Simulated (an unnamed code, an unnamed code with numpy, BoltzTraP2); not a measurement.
# Carriers in RbBr, part 2 of 3

How do electrons and holes move in RbBr? Find the band edges, their curvature and the transport coefficients against doping.

unnamed code; DFT LDA, scalar-relativistic, plane waves, PAW.

So far, gap on the ground-state mesh (eV): 3.95 in steps 2, 3, 4 and 5.

The database entry behind the starting cell differs from later determinations by our own check (about 0.5 % short), so it need not match the best structure at ambient conditions.

## (6) Transport from the interpolated bands

Boltzmann transport with one relaxation time: doping only moves the chemical potential, and τ drops out of the Seebeck and Hall coefficients.

This step: DFT LDA, scalar-relativistic, plane waves, PAW (unnamed code with numpy post-processing).

This step gave:

| Item | Value |
| --- | --- |
| hole density-of-states mass at 300 K | 6.31 m_e, all valleys |
| electron density-of-states mass at 300 K | 0.36 m_e, all valleys; rough where light |
| gap used | 3.950 eV |

Rigid bands, constant relaxation time; rows that the mesh does not resolve are left out; x, y and z agree. Transport, by row, the first 40 of 47 rows:

```
T (K)  doping (cm^-3, + holes)  mu - E_VBM (eV)  S x (uV/K)  sigma/tau x (1/(Ω m s))  kappa_e/tau x (W/(m K s))  S² sigma/tau x (W/(m K² s))  R_H, B along z (cm³/C)  Lorenz number (1e-8 V²/K²)  conductivity mass (m_e)  minority/majority carriers  mean S with tau ~ 1/DOS (uV/K)
  300                 -1.00e21            4.785       -12.6                  5.36e19                    3.92e14                       8.53e9                -0.00615                        2.44                    0.526                    1.60e-81                            -3.8
  300                 -3.00e20            4.364         -26                  1.94e19                    1.41e14                      1.31e10                 -0.0207                        2.42                    0.435                    6.40e-74                           -13.2
  300                 -1.00e20            4.158       -50.2                  7.16e18                    5.00e13                      1.80e10                 -0.0624                        2.33                    0.394                    5.70e-70                           -30.9
  300                 -3.00e19             4.04      -103.1                  2.26e18                    1.45e13                      2.40e10                  -0.208                        2.13                    0.374                    1.80e-67                           -72.7
  300                 -1.00e19            3.982      -175.5                  7.66e17                    4.52e12                      2.36e10                  -0.624                        1.97                    0.368                    5.10e-66                          -136.6
  300                 -3.00e18            3.939      -270.1                  2.31e17                    1.31e12                      1.69e10                   -2.08                        1.88                    0.366                    8.80e-65                            -225
  300                 -1.00e18            3.908      -361.9                  7.72e16                    4.30e11                      1.01e10                   -6.24                        1.86                    0.365                    9.00e-64                          -314.7
  300                 -1.00e17            3.847        -559                  7.72e15                    4.27e10                       2.41e9                   -62.4                        1.84                    0.365                    9.50e-62                          -510.7
  300                  1.00e17           0.2143       933.7                  1.01e15                     5.68e9                       8.80e8                    70.3                        1.88                     2.79                    9.60e-62                           871.8
  300                  1.00e18           0.1547       735.3                  1.01e16                    5.68e10                       5.46e9                    7.03                        1.88                     2.79                    9.60e-64                           673.4
  300                  3.00e18           0.1263       640.7                  3.03e16                    1.71e11                      1.24e10                    2.34                        1.88                     2.79                    1.10e-64                           578.8
  300                  1.00e19            0.095       537.1                  1.01e17                    5.69e11                      2.91e10                   0.703                        1.88                     2.79                    9.50e-66                           475.2
  300                  3.00e19           0.0662       442.9                  3.02e17                    1.71e12                      5.93e10                   0.234                        1.88                      2.8                    1.00e-66                           381.1
  300                  1.00e20           0.0337       340.8                  1.00e18                    5.71e12                      1.16e11                  0.0702                         1.9                     2.81                    8.90e-68                           279.3
  300                  3.00e20           0.0014       250.7                  2.97e18                    1.73e13                      1.87e11                  0.0234                        1.94                     2.85                    8.50e-69                           189.5
  300                  1.00e21          -0.0421         162                  9.44e18                    5.82e13                      2.48e11                 0.00705                        2.06                     2.99                    4.70e-70                           100.3
  600                 -1.00e21            4.781       -25.3                  5.34e19                    7.74e14                      3.43e10                -0.00616                        2.41                    0.528                    1.00e-40                            -8.3
  600                 -3.00e20            4.358       -51.2                  1.93e19                    2.69e14                      5.07e10                 -0.0207                        2.33                    0.438                    1.20e-36                           -26.4
  600                 -1.00e20            4.147       -95.9                  7.04e18                    9.10e13                      6.47e10                 -0.0625                        2.16                      0.4                    2.10e-34                           -62.9
  600                 -3.00e19            4.016      -172.4                  2.20e18                    2.60e13                      6.55e10                  -0.208                        1.97                    0.384                    8.90e-33                          -131.7
  600                 -1.00e19            3.938      -257.6                  7.44e17                    8.40e12                      4.94e10                  -0.625                        1.88                    0.379                    1.20e-31                          -212.7
  600                 -3.00e18            3.868      -357.9                  2.24e17                    2.49e12                      2.87e10                   -2.08                        1.85                    0.377                    1.60e-30                            -311
  600                 -1.00e18            3.809      -451.5                  7.49e16                    8.25e11                      1.53e10                   -6.25                        1.84                    0.376                    1.50e-29                            -404
  600                 -1.00e17            3.688      -649.5                  7.49e15                    8.23e10                       3.16e9                   -62.5                        1.83                    0.376                    1.50e-27                          -601.6
  600                  1.00e17           0.4954        1036                  7.94e14                     7.03e9                       8.53e8                    77.9                        1.48                     3.55                    1.50e-27                           964.3
  600                  1.00e18           0.3764       837.6                  7.94e15                    7.03e10                       5.57e9                    7.79                        1.48                     3.55                    1.50e-29                           765.9
  600                  3.00e18           0.3195         743                  2.38e16                    2.11e11                      1.32e10                     2.6                        1.48                     3.55                    1.70e-30                           671.3
  600                  1.00e19           0.2572       639.3                  7.94e16                    7.03e11                      3.24e10                   0.779                        1.48                     3.55                    1.50e-31                           567.6
  600                  3.00e19           0.2002       544.8                  2.38e17                    2.11e12                      7.06e10                    0.26                        1.48                     3.55                    1.70e-32                           473.1
  600                  1.00e20           0.1373       441.6                  7.90e17                    6.99e12                      1.54e11                   0.078                        1.47                     3.57                    1.50e-33                             370
  600                  3.00e20           0.0786       348.4                  2.35e18                    2.08e13                      2.85e11                  0.0261                        1.47                      3.6                    1.60e-34                             277
  600                  1.00e21             0.01       249.6                  7.56e18                    6.66e13                      4.71e11                 0.00792                        1.47                     3.73                    1.30e-35                           179.1
  900                 -3.00e20            4.348       -75.3                  1.91e19                    3.81e14                      1.08e11                 -0.0208                        2.22                    0.443                    4.80e-24                           -41.1
  900                 -1.00e20            4.127      -133.7                  6.89e18                    1.27e14                      1.23e11                 -0.0625                        2.04                    0.409                    2.50e-22                           -92.5
  900                 -3.00e19            3.977      -220.2                  2.14e18                    3.68e13                      1.04e11                  -0.209                        1.91                    0.395                    5.70e-21                          -174.1
  900                 -1.00e19            3.875      -309.4                  7.22e17                    1.21e13                      6.91e10                  -0.626                        1.86                     0.39                    6.50e-20                            -261
  900                 -3.00e18            3.775      -411.1                  2.17e17                    3.59e12                      3.67e10                   -2.09                        1.84                    0.389                    7.80e-19                          -361.8
  900                 -1.00e18            3.688      -505.2                  7.25e16                    1.20e12                      1.85e10                   -6.26                        1.83                    0.389                    7.20e-18                          -455.6
  900                 -1.00e17            3.509      -703.3                  7.26e15                    1.19e11                       3.59e9                   -62.6                        1.83                    0.388                    7.30e-16                          -653.7
  900                  1.00e17           0.8052        1082                  6.09e14                     5.55e9                       7.13e8                    93.9                        1.01                     4.63                    7.30e-16                            1027
```

Mean of the diagonal. The Seebeck coefficient by p-type doping:

```
p-type doping (cm^-3)  300 K (μV/K)  600 K (μV/K)  900 K (μV/K)
               1.0e17           934          1036          1082
               1.0e18           735           838           884
               3.0e18           641           743           789
               1.0e19           537           639           685
               3.0e19           443           545           591
               1.0e20           341           442           487
               3.0e20           251           348           393
               1.0e21           162           250           290
```

The density of states has structure finer than the step of the table below, so its rows give means over 0.25 eV, whole bins alone (the curve runs from -1.5 to 5.42 eV). Peaks (eV: height): -0.700: 5.40, -0.340: 22.1.

The density of states by energy, zero at the valence-band maximum; means over each step:

```
energy (eV)  density of states (states/eV/cell)
      -1.25                                   0
      -1.00                               0.979
      -0.75                                4.54
      -0.50                                4.45
      -0.25                                12.7
       0.00                                1.30
       0.25                                   0
       0.50                                   0
       0.75                                   0
       1.00                                   0
       1.25                                   0
       1.50                                   0
       1.75                                   0
       2.00                                   0
       2.25                                   0
       2.50                                   0
       2.75                                   0
       3.00                                   0
       3.25                                   0
       3.50                                   0
       3.75                                   0
       4.00                              0.0242
       4.25                              0.0765
       4.50                               0.119
       4.75                               0.168
       5.00                               0.222
       5.25                               0.325
```

Settings: bands on 16×16×16 points, 940 star functions (5 a point), sums on 99×99×99; no shift of the gap.

The thermal density-of-states mass of electrons, 0.36 mₑ, agrees with 0.35 mₑ from the curvature and the valley count.

## (7) The same bands in BoltzTraP2

A public code on the same bands checks the own sums.

This step: DFT LDA, scalar-relativistic, plane waves, PAW; rigid bands, constant relaxation time (BoltzTraP2 26.3.1).

Launch:

```
$ btp2 -vv -n 2 interpolate -m 10 -e -0.14 -E 0.14 boltztrap.boltztrap
$ btp2 -vv -n 2 integrate interpolation.bt2 200:900:200
```

It took 4.9 s on 2 threads of Arm Neoverse V2, shared host; peak memory 0.42 GiB; 5.4 s of CPU time.

(Part 2 of 3 ends here.)

[Launcher and loader lines and one remark on files are left out of these logs.]

[Logs are printed without paths, hosts, clocks, repeated set-up lines and the standing remarks that a program may print on its own settings, such as how far it seeks lower states.]

[Hosts, paths, dates, database ids (printed as entryN), source tags and the programs' standing remarks are cut or masked in the printed files.]
